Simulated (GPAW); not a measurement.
## A GW chain in GPAW: CsI (Pm-3m)

How does a plane-wave GW calculation on CsI (Pm-3m) run from the first input to the gap?

Method: LDA and many-body steps on it, plane waves, in GPAW 26.7.0.

### Step 1. The starting structure

The structure is cubic, space group Pm-3m (No. 221). Conventional cell: a = 4.567 Å, b = 4.567 Å, c = 4.567 Å, α = 90.00°, β = 90.00°, γ = 90.00°. Nearest to Cs lie 8 I at 3.95 Å. Nearest to I lie 8 Cs at 3.95 Å. Farther neighbours and most contacts between anions are not listed.

The cell and positions come from the Crystallography Open Database and are kept as given unless a step says otherwise. Spin-orbit coupling is left out unless a step names it.

### Step 2. Ground state

This step: GPAW 26.7.0; DFT, LDA, plane waves, PAW.

The ground-state density comes first.

Input file run.py:

```python
import json
import numpy as np
from gpaw.mpi import world
from ase import Atoms
from gpaw import GPAW, PW, FermiDirac

atoms = Atoms(['Cs', 'I'],
    cell=[[4.5667000000, 0.0000000000, 0.0000000000],
      [0.0000000000, 4.5667000000, 0.0000000000],
      [0.0000000000, 0.0000000000, 4.5667000000]],
    scaled_positions=[[0.0000000000, 0.0000000000, 0.0000000000],
      [0.5000000000, 0.5000000000, 0.5000000000]],
    pbc=(True, True, True))
calc = GPAW(mode=PW(450),
    xc='LDA',
    kpts={'size': (6, 6, 6), 'gamma': True},
    occupations=FermiDirac(0.001),
    nbands=-7,
    convergence={'density': 1e-6, 'bands': -3},
    maxiter=100,
    txt='gs.txt')
atoms.calc = calc
res = {'energy': atoms.get_potential_energy()}
kpts = calc.get_ibz_k_points()
res['kpts'] = kpts
res['eigenvalues'] = [calc.get_eigenvalues(kpt=k) for k in range(len(kpts))]
res['n_electrons'] = calc.get_number_of_electrons()
calc.write('gs.gpw')

if world.rank == 0:
    with open('result.json', 'w') as f:
        json.dump(res, f, default=lambda x: x.tolist())
```

The run is started by

```console
$ mpirun -n 8 gpaw python run.py
```

Numbers of over 12 decimals in the logs are rounded to 6 here.

Output:

```text
__  _  _
 | _ |_)|_||  |
 |__||  | ||/\| - 26.7.0

Input parameters:
  mode=PW(ecut=450.000000),
  convergence={'density': 1e-06, 'bands': -3},
  kpts=MonkhorstPack(size=(6, 6, 6), gamma=True),
  maxiter=100,
  nbands=-7,
  occupations=Occupations(name='fermi-dirac', width=0.001, fixmagmom=False),
  xc=XC(name='LDA')
  [... matrices ...]
Diagonalizing LCAO Hamiltonian
Converting LCAO to pw mode
    .----------.
   /|          |
  / |          |
 *  |          |
 |  |   I      |
 |  |          |
 |  .----------.
 | /          /
 |/          /
 Cs---------*

Atoms  # Å, Bohr magnetons
|   | symbol |        x |        y |        z |    initial magnetic moments |
| 0 |     Cs | 0.000000 | 0.000000 | 0.000000 | ( 0.0000,  0.0000,  0.0000) |
| 1 |      I | 2.283350 | 2.283350 | 2.283350 | ( 0.0000,  0.0000,  0.0000) |

Unit cell  # Å
| periodic |        x |        y |        z |  lengths |    angles |
|      yes | 4.566700 | 0.000000 | 0.000000 | 4.566700 | 90.000000 |
|      yes | 0.000000 | 4.566700 | 0.000000 | 4.566700 | 90.000000 |
|      yes | 0.000000 | 0.000000 | 4.566700 | 4.566700 | 90.000000 |

Number of symmetries: 48
Symmetry operations  # r_c * U_cc + t_c -> r_c
|    | kind |            matrix            |
|  0 |  E   |  1, 0, 0,  0, 1, 0,  0, 0, 1 |
|  1 |  σ   |  1, 0, 0,  0, 1, 0,  0, 0,-1 |
|  2 |  σ   |  1, 0, 0,  0, 0, 1,  0, 1, 0 |
|  3 |  C4  |  1, 0, 0,  0, 0, 1,  0,-1, 0 |
|  4 |  C4  |  1, 0, 0,  0, 0,-1,  0, 1, 0 |
|  5 |  σ   |  1, 0, 0,  0, 0,-1,  0,-1, 0 |
|  6 |  σ   |  1, 0, 0,  0,-1, 0,  0, 0, 1 |
|  7 |  C2  |  1, 0, 0,  0,-1, 0,  0, 0,-1 |
|  8 |  σ   |  0, 1, 0,  1, 0, 0,  0, 0, 1 |
|  9 |  C2  |  0, 1, 0,  1, 0, 0,  0, 0,-1 |
| 10 |  C3  |  0, 1, 0,  0, 0, 1,  1, 0, 0 |
| 11 |  S6  |  0, 1, 0,  0, 0, 1, -1, 0, 0 |
| 12 |  S6  |  0, 1, 0,  0, 0,-1,  1, 0, 0 |
| 13 |  C3  |  0, 1, 0,  0, 0,-1, -1, 0, 0 |
| 14 |  C4  |  0, 1, 0, -1, 0, 0,  0, 0, 1 |
| 15 |  S4  |  0, 1, 0, -1, 0, 0,  0, 0,-1 |
| 16 |  C3  |  0, 0, 1,  1, 0, 0,  0, 1, 0 |
| 17 |  S6  |  0, 0, 1,  1, 0, 0,  0,-1, 0 |
| 18 |  σ   |  0, 0, 1,  0, 1, 0,  1, 0, 0 |
| 19 |  C4  |  0, 0, 1,  0, 1, 0, -1, 0, 0 |
| 20 |  C2  |  0, 0, 1,  0,-1, 0,  1, 0, 0 |
| 21 |  S4  |  0, 0, 1,  0,-1, 0, -1, 0, 0 |
| 22 |  S6  |  0, 0, 1, -1, 0, 0,  0, 1, 0 |
| 23 |  C3  |  0, 0, 1, -1, 0, 0,  0,-1, 0 |
| 24 |  S6  |  0, 0,-1,  1, 0, 0,  0, 1, 0 |
| 25 |  C3  |  0, 0,-1,  1, 0, 0,  0,-1, 0 |
| 26 |  C4  |  0, 0,-1,  0, 1, 0,  1, 0, 0 |
| 27 |  σ   |  0, 0,-1,  0, 1, 0, -1, 0, 0 |
| 28 |  S4  |  0, 0,-1,  0,-1, 0,  1, 0, 0 |
| 29 |  C2  |  0, 0,-1,  0,-1, 0, -1, 0, 0 |
| 30 |  C3  |  0, 0,-1, -1, 0, 0,  0, 1, 0 |
| 31 |  S6  |  0, 0,-1, -1, 0, 0,  0,-1, 0 |
| 32 |  C4  |  0,-1, 0,  1, 0, 0,  0, 0, 1 |
| 33 |  S4  |  0,-1, 0,  1, 0, 0,  0, 0,-1 |
| 34 |  S6  |  0,-1, 0,  0, 0, 1,  1, 0, 0 |
| 35 |  C3  |  0,-1, 0,  0, 0, 1, -1, 0, 0 |
| 36 |  C3  |  0,-1, 0,  0, 0,-1,  1, 0, 0 |
| 37 |  S6  |  0,-1, 0,  0, 0,-1, -1, 0, 0 |
| 38 |  σ   |  0,-1, 0, -1, 0, 0,  0, 0, 1 |
| 39 |  C2  |  0,-1, 0, -1, 0, 0,  0, 0,-1 |
| 40 |  σ   | -1, 0, 0,  0, 1, 0,  0, 0, 1 |
| 41 |  C2  | -1, 0, 0,  0, 1, 0,  0, 0,-1 |
| 42 |  C2  | -1, 0, 0,  0, 0, 1,  0, 1, 0 |
| 43 |  S4  | -1, 0, 0,  0, 0, 1,  0,-1, 0 |
| 44 |  S4  | -1, 0, 0,  0, 0,-1,  0, 1, 0 |
| 45 |  C2  | -1, 0, 0,  0, 0,-1,  0,-1, 0 |
| 46 |  C2  | -1, 0, 0,  0,-1, 0,  0, 0, 1 |
| 47 |  i   | -1, 0, 0,  0,-1, 0,  0, 0,-1 |

BZ-sampling:
  Number of BZ points: 216
  Number of IBZ points: 20

  Monkhorst-Pack size: [6, 6, 6]
  Monkhorst-Pack shift: [0.083333, 0.083333, 0.083333]

K-points  # in reciprocal-cell coordinates
|     |                                coordinates |     weight |
|   0 | (  0.00000000,   0.00000000,   0.00000000) | 0.00462963 |
|   1 | (  0.16666667,   0.00000000,   0.00000000) | 0.02777778 |
|   2 | (  0.16666667,   0.16666667,   0.00000000) | 0.05555556 |
|   3 | (  0.16666667,   0.16666667,   0.16666667) | 0.03703704 |
|   4 | (  0.33333333,   0.00000000,   0.00000000) | 0.02777778 |
|   5 | (  0.33333333,   0.16666667,   0.00000000) | 0.11111111 |
|   6 | (  0.33333333,   0.16666667,   0.16666667) | 0.11111111 |
|   7 | (  0.33333333,   0.33333333,   0.00000000) | 0.05555556 |
|   8 | (  0.33333333,   0.33333333,   0.16666667) | 0.11111111 |
|   9 | (  0.33333333,   0.33333333,   0.33333333) | 0.03703704 |
| ... |                                            |            |
|  19 | (  0.50000000,   0.50000000,   0.50000000) | 0.00462963 |

Plane wave coefficients: 2103
Cutoff: 450.000000 eV

Spin-components: 1 (collinear spins)
Bands:           15
Projectors:      10
Spin-degeneracy: 2
Datatype:        complex128

  Storage: CPU
  Wave functions: 10_094_400 bytes (1_261_800 per core)
  Projectors: 14_132_160 bytes (1_766_520 per core)
  [... matrices ...]
Parallelization:
  kpt:    4
  domain: 2
  band:   1

Density:
  Valence electrons: 16.0
  Components: 1
  Grid points: [24 24 24]
  Charge: 0.0  # |e|

Potential:
  Grid points: [24 24 24]

species:
  Cs:
    name:    Caesium
    Z:       55.0
    valence: 9
    core:    46
    charge:  0.0  # [|e|]
    compensation charges:
      type: gauss
      rc: 0.33  # [Å]
      lmax: 2
    cutoffs:
      filter: 2.06  # [Å]
      core: 2.51  # [Å]
    projectors
    | kind |    occ | energy [eV] | rcut [Å] |
    |   5s |  2.000 |     -26.872 |    1.164 |
    |   6s |  1.000 |      -2.224 |    1.164 |
    |   5p |  6.000 |     -13.611 |    1.058 |
    |    p |        |      13.601 |    1.058 |
    |    d |        |       0.000 |    1.058 |

    Using partial waves for Cs as LCAO basis

  I:
    name:    Iodine
    Z:       53.0
    valence: 7
    core:    46
    charge:  0.0  # [|e|]
    compensation charges:
      type: gauss
      rc: 0.37  # [Å]
      lmax: 2
    cutoffs:
      filter: 2.06  # [Å]
      core: 2.90  # [Å]
    projectors
    | kind |    occ | energy [eV] | rcut [Å] |
    |   5s |  2.000 |     -17.626 |    1.164 |
    |   5p |  5.000 |      -7.241 |    1.164 |
    |    s |        |       9.585 |    1.164 |
    |    p |        |      19.970 |    1.164 |
    |    d |        |       0.000 |    1.164 |

    Using partial waves for I as LCAO basis

Reference energy: -405017.750494  # eV

eigensolver:
  PPCG
  Converge bands: -3
  niter=2

density mixing:
  MSR1-Mixer
  Pratt-step length: 0.05
  Maximum mixing coefficient: 0.75
  Old densities: 10
  SVD Regularization: 0.005
  Good broyden scale: 1.0
  Trust region scale: 1.0
  Backstep threshold: 4.0
  History deletion threshold: 6.0
  Fourier metric: weight=20.0, sigma=0.015

occupation numbers:
  Fermi-Dirac:
    width: 0.0010  # eV

poisson solver:
  ecut: 3600.000000  # eV

xc functional:
  name: None

Initialization done in: 1.931 s

convergence criteria:
- Maximum integral of absolute [dens]ity change: 1e-06 electrons / valence electron
- Maximum [total energy] change in last 3 cyles: 0.0005 eV / valence electron
- Maximum integral of absolute [eigenst]ate change: 4e-08 eV^2 / valence electron
maximum number of iterations: 100

SCF iterations
|iter     |     time |      energy | eigst |  dens |
|iter:   1|  |   -6.357679 | +1.25 |       |
|iter:   2|  |   -6.318748 | +0.23 | -1.30 |
|iter:   3|  |   -6.123305 | -0.34 | -1.33 |
|iter:   4|  |   -6.118882 | -1.33 | -1.82 |
|iter:   5|  |   -6.118492c| -1.49 | -2.30 |
|iter:   6|  |   -6.118497c| -3.15 | -2.99 |
|iter:   7|  |   -6.118498c| -3.82 | -3.61 |
|iter:   8|  |   -6.118498c| -5.13 | -4.57 |
|iter:   9|  |   -6.118498c| -6.30 | -5.37 |
|iter:  10|  |   -6.118498c| -7.71c| -5.77 |
|iter:  11|  |   -6.118498c| -8.71c| -6.74c|

Converged in 11 steps
SCF loop duration: 1.785 s (0.162 s/step)
Energy contributions relative to reference atoms: (reference = -405017.750494)
  [... matrices ...]
Energy contributions:
  Kinetic:           5.006578
  Coulomb:          -4.872612
  Zero:             -0.055997
  External:          0.000000
  Xc:               -6.196468
  Entropy:          -0.000000
  Spinorbit:         0.000000
  ----------------------------
  Free energy:      -6.118498
  Extrapolated:     -6.118498

dipole moment: (-25.716563, -25.716563, -25.716563)  # |e|*Ang

Fermi level: 3.879
Eigenvalues  # (at kpt = [0.000, 0.000, 0.000])
| band index |      eig [eV] | occ [0-2] |
|          0 |       -18.076 |     2.000 |
|          1 |        -8.432 |     2.000 |
|          2 |        -4.734 |     2.000 |
|          3 |        -4.734 |     2.000 |
|          4 |        -4.734 |     2.000 |
|          5 |         2.219 |     2.000 |
|          6 |         2.219 |     2.000 |
|          7 |         2.219 |     2.000 |
|          8 |         5.842 |     0.000 |
|          9 |         6.292 |     0.000 |
|         10 |         6.292 |     0.000 |
|         11 |        10.022 |     0.000 |
|         12 |        10.022 |     0.000 |
|         13 |        10.022 |     0.000 |
|         14 |        12.491 |     0.000 |

Gap: 3.533 eV
Transition (v -> c):
  (s=0, k=16, n=7, [0.50, 0.50, 0.00]) -> (s=0, k=0, n=8, [0.00, 0.00, 0.00])
Direct/indirect transitions are different
Direct gap: 3.623 eV
Transition at: (s=0, k=0, n=7, [0.00, 0.00, 0.00])
# Writing to gs.gpw (mode='')
  [... matrices ...]
```

The job ended after 5.6 s (8 MPI ranks of Intel Xeon 6975P-C (Granite Rapids), shared host; peak memory 1.2 GiB; 41 s of CPU time).

This step gave:

```
total energy               : -6.118 eV
gap                        : 3.533 eV
k of the valence top       : 0.5, 0.5, 0
k of the conduction bottom : 0, 0, 0
least direct gap           : 3.623 eV
```

The gap is indirect, with the least direct gap 0.09 eV higher.

### Step 3. Empty states on the mesh, 4×4×4 mesh, 1426 bands

The sums over transitions need many empty states on a uniform mesh; this step solves for them.

Input file run.py:

```python
import json
import numpy as np
from gpaw.mpi import world
from gpaw import GPAW

calc = GPAW('gs.gpw').fixed_density(kpts={'size': (4, 4, 4), 'gamma': True},
    parallel={'domain': 1, 'band': 1},
    txt='nscf.txt')
calc.diagonalize_full_hamiltonian(nbands=1426)
calc.write('full.gpw', mode='all')
res = {}
kpts = calc.get_ibz_k_points()
res['kpts'] = kpts
res['eigenvalues'] = [calc.get_eigenvalues(kpt=k) for k in range(len(kpts))]
res['n_electrons'] = calc.get_number_of_electrons()

if world.rank == 0:
    with open('result.json', 'w') as f:
        json.dump(res, f, default=lambda x: x.tolist())
```

The run is started by

```console
$ mpirun -n 8 gpaw python run.py
```

Output:

```text
Diagonalizing LCAO Hamiltonian
Converting LCAO to pw mode
convergence criteria:
- Maximum integral of absolute [eigenst]ate change: 4e-08 eV^2 / valence electron
maximum number of iterations: 100

SCF iterations
|iter     |     time |      energy | eigst |  dens |
|iter:   1|  |             | +1.32 |       |
|iter:   2|  |             | +0.05 |       |
|iter:   3|  |             | -0.56 |       |
[...]
|iter:   8|  |             | -6.39 |       |
|iter:   9|  |             | -7.33 |       |
|iter:  10|  |             | -7.74c|       |
SCF steps: 10
  __  _  _
 | _ |_)|_||  |
 |__||  | ||/\| - 26.7.0

Input parameters:
  mode=PW(ecut=450.000000),
  convergence={'density': 1e-06, 'bands': -3},
  gpts=array([24, 24, 24]),
  kpts=MonkhorstPack(size=(4, 4, 4), gamma=True),
  maxiter=100,
  nbands=15,
  occupations=Occupations(name='fermi-dirac', width=0.001, fixmagmom=False),
  parallel={'domain': 1, 'band': 1},
  xc=XC(name='LDA')
Matrix size: 2103x2103
# Writing to full.gpw (mode='all')
  [... matrices ...]

timing:  # [seconds]
  Total: 14.370  # ━━━━━━━━━━━━━━━━━━━━━━━━━━━━━━━━━━━━━━━━━━━━━━━━━━━━━━━━━━
```

It took 20 s on 8 MPI ranks; peak memory 3.7 GiB.

This step gave:

```
gap                                                           : 3.533 eV
k of the valence top                                          : 0.5, 0.5, 0
k of the conduction bottom                                    : 0, 0, 0
least direct gap                                              : 3.623 eV
k points computed                                             : 10
lowest point of the top converged band, above the valence top : 341.4586 eV
```

On this mesh the gap is 3.533 eV.

### Step 4. Screening and self-energy, 4×4×4 mesh, 658 bands, screening to 210 eV

G0W0 replaces the xc potential by the self-energy, built once from these orbitals. Only a window of levels is corrected, while the sums run over the empty bands that the input names.

This step: G0W0 on LDA, plane waves, PAW.

Input file run.py:

```python
import json
import numpy as np
from gpaw.mpi import world
from gpaw.response.g0w0 import G0W0

gw = G0W0('full.gpw',
    filename='gw',
    kpts=[0, 7],
    bands=(6, 10),
    ecut=210,
    nbands=658,
    integrate_gamma='WS',
    ppa=True)
gw.calculate()
res = {mode: {k: v for k, v in r.items() if k != 'sigma_eskwn'}
       for mode, r in gw.all_results.items()}

if world.rank == 0:
    with open('result.json', 'w') as f:
        json.dump(res, f, default=lambda x: x.tolist())
```

The run is started by

```console
$ mpirun -n 8 gpaw python run.py
```

Output:

```text
Using integrator: PointIntegrator
FrequencyGridDescriptor(from 0.000+0.000j to 0.000+27.211j eV, 2 points)
Nonperiodic BCs:  [False False False]
Using integrator: PointIntegrator
FrequencyGridDescriptor(from 0.000+0.000j to 0.000+27.211j eV, 2 points)
Nonperiodic BCs:  [False False False]
  ___  _ _ _
 |   || | | |
 | | || | | |
 |__ ||_____|
 |___|

BZ k-points: Symmetries present (total): 48

  [... matrices ...]
64 k-points: 4 x 4 x 4 Monkhorst-Pack grid + [1/8,1/8,1/8]
10 k-points in the irreducible part of the Brillouin zone
       k-points in crystal coordinates                weights
   0:     0.00000000    0.00000000    0.00000000          1/64
   1:     0.25000000    0.00000000    0.00000000          6/64
   2:     0.25000000    0.25000000    0.00000000         12/64
   3:     0.25000000    0.25000000    0.25000000          8/64
   4:     0.50000000    0.00000000    0.00000000          3/64
   5:     0.50000000    0.25000000    0.00000000         12/64
   6:     0.50000000    0.25000000    0.25000000         12/64
   7:     0.50000000    0.50000000    0.00000000          3/64
   8:     0.50000000    0.50000000    0.25000000          6/64
   9:     0.50000000    0.50000000    0.50000000          1/64

Distributing spins, k-points and bands (1 x 2 x 4) over 8 processes
Number of blocks: 1

Quasi particle states:
k-points (IBZ indices): [0, 7]
Band range: (6, 10)
  [... matrices ...]
Computational parameters:
Plane wave cut-off: 210 eV
Number of bands: 658
Coulomb cutoff: None
Broadening: 0.1 eV

fxc modes: GW
Kernel: RPA
Using Godby-Needs plasmon-pole approximation:
  Fitting energy: i*E0, E0 = 1.000 Hartree
Summing all q:

Calculating screened Coulomb potential
No Coulomb truncation
FrequencyGridDescriptor(from 0.000+0.000j to 0.000+27.211j eV, 2 points)
Removing empty qpoint cache files...

Calculating chi0 body with:
    Ground state adapter containing:
    Number of spins: 1
    Number of kpoints: 64
    Number of irreducible kpoints: 10
    Number of completely occupied states: 8
    Number of partially occupied states: 8
    Occupied states memory: 1.6875 M / cpu

    Linear response parametrization:
    q_c: [0.0, 0.0, 0.0]
    Number of frequency points: 2
    Planewave cutoff: 210.0
    Number of bands: 658
    Number of planewaves: 691
    Broadening (eta): 1e-06
    comm.size: 8
    kncomm.size: 8
    blockcomm.size: 1

    Memory estimate of potentially large arrays:
        chi0_wGG: 14.571564 M / cpu
Integrating chi0 body.

Symmetries of q_c:
    Direct symmetries (Uq -> q): 48
    Indirect symmetries (TUq -> q): 0
In total 48 allowed symmetries.

  [... matrices ...]
10 groups of equivalent kpoints. 84.375% reduction.

Integral kind: response function
Integrating chi0 head and wings.

Symmetries of q_c:
    Direct symmetries (Uq -> q): 48
    Indirect symmetries (TUq -> q): 0
In total 48 allowed symmetries.

  [... matrices ...]
10 groups of equivalent kpoints. 84.375% reduction.

Integral kind: response function wings

Calculating chi0 body with:
    Ground state adapter containing:
    Number of spins: 1
    Number of kpoints: 64
    Number of irreducible kpoints: 10
    Number of completely occupied states: 8
    Number of partially occupied states: 8
    Occupied states memory: 1.6875 M / cpu

    Linear response parametrization:
[... the further q-points ...]

Results:
f:      Occupation numbers
eps:     KS-eigenvalues [eV]
vxc:     KS vxc [eV]
exx:     Exact exchange [eV]
sigma:   Self-energies [eV]
dsigma:  Self-energy derivatives
Z:       Renormalization factors
qp:      QP-energies [eV]

k-point 0 (0): (0.000, 0.000, 0.000)                GW
band       f     eps     vxc     exx   sigma  dsigma       Z      qp
                                                                   GW
   6   1.000   2.219 -14.524 -17.282   1.196  -0.237   0.809   0.956
   7   1.000   2.219 -14.524 -17.282   1.196  -0.237   0.809   0.956
   8   0.000   5.842  -9.478  -5.165  -3.262  -0.175   0.851   6.737
   9   0.000   6.292  -7.973  -3.794  -3.259  -0.181   0.847   7.072

k-point 1 (7): (0.500, 0.500, 0.000)                GW
band       f     eps     vxc     exx   sigma  dsigma       Z      qp
                                                                   GW
   6   1.000   1.434 -13.751 -16.819   1.389  -0.266   0.790   0.107
   7   1.000   2.310 -14.517 -17.257   1.185  -0.236   0.809   1.052
   8   0.000   6.310  -8.276  -4.037  -3.287  -0.179   0.848   7.117
   9   0.000   7.043  -9.121  -4.747  -3.314  -0.180   0.847   7.940
```

Wall time 10 min (8 MPI ranks); peak memory 4.2 GiB; 82 min of CPU time.

This step gave:

```yaml
g0w0_gap_on_the_points_computed: 5.685 eV
least_direct_g0w0_gap_on_the_computed_points: 5.781 eV
z_at_the_valence_top: 0.8088
z_at_the_conduction_bottom: 0.8509
starting_gap_on_the_mesh: 3.533 eV
k_of_the_valence_top: 0.5, 0.5, 0
k_of_the_conduction_bottom: 0, 0, 0
```

The gap on the mesh goes from 3.53 eV to 5.68 eV, a correction of +2.15 eV.

Limits: finite bands, cutoff and mesh; no spin-orbit coupling. v1 is the top filled band, c1 the lowest empty one. Levels before and after the correction, in eV, zero at the valence-band top of each column:

```tsv
	conduction bottom	valence top
Kohn-Sham	3.53	0.00
G0W0	5.68	0.00
```

```tsv
	level	energy (eV)
Kohn-Sham	Γ v2-v1	-0.090
Kohn-Sham	Γ c1	3.533
Kohn-Sham	Γ c2	3.983
Kohn-Sham	(0.5 0.5 0) v2	-0.875
Kohn-Sham	(0.5 0.5 0) v1	0.000
Kohn-Sham	(0.5 0.5 0) c1	4.001
Kohn-Sham	(0.5 0.5 0) c2	4.733
G0W0	Γ v2-v1	-0.096
G0W0	Γ c1	5.685
G0W0	Γ c2	6.020
G0W0	(0.5 0.5 0) v2	-0.945
G0W0	(0.5 0.5 0) v1	0.000
G0W0	(0.5 0.5 0) c1	6.065
G0W0	(0.5 0.5 0) c2	6.889
```

### Step 5. Where the time went

Times are wall times on 8 MPI ranks of Intel Xeon 6975P-C (Granite Rapids), shared host, good to a factor of about two.

```tsv
step	time	share	memory (GiB)
ground state	5.6 s	1 %	1.2
empty states on the mesh	20 s	3 %	3.7
screening and self-energy	10 min	96 %	4.2
```

### Step 6. Outcome

- LDA gap: 3.53 eV, indirect
- G0W0 gap on the mesh: 5.68 eV
- GW settings: 4×4×4 mesh, 658 bands, screening to 210 eV, Godby-Needs plasmon pole
- known limits: not at the basis limit; no spin-orbit coupling

**Reading.** G0W0 moves the gap on the mesh from 3.53 eV to 5.68 eV (+2.15 eV), with Z of 0.81 and 0.85 at the edges. Only 2 of the mesh's irreducible points were corrected, so a valley elsewhere could overtake. The dearest step here is «screening and self-energy». Bands and cutoff are finite, so the gap is not at the basis limit. The miss can reach some tenths of an eV and take either sign; the mesh is an error of its own. These stock PAW sets were not made for GW; the filled d or f shell of I lies in the frozen core, which bears on start and correction. In the G0W0 run levels were corrected at 2 k points alone, so a gap called «on the mesh» is the least over those, and an edge elsewhere would be missed. The many-body steps are scalar-relativistic: spin-orbit coupling is not in them.

[Paths, hosts, dates, memory and timing lines, banners, echoed tables and standing remarks are left out of the program output.]

[Logs are printed without paths, hosts, clocks, repeated set-up lines and the standing remarks that a program may print on its own settings, such as how far it seeks lower states.]

[Runs of the session that timed out or met a known fault of the program may be left out.]

[Hosts, paths, dates, database ids (printed as entryN), source tags and the programs' standing remarks are cut or masked in the printed files.]
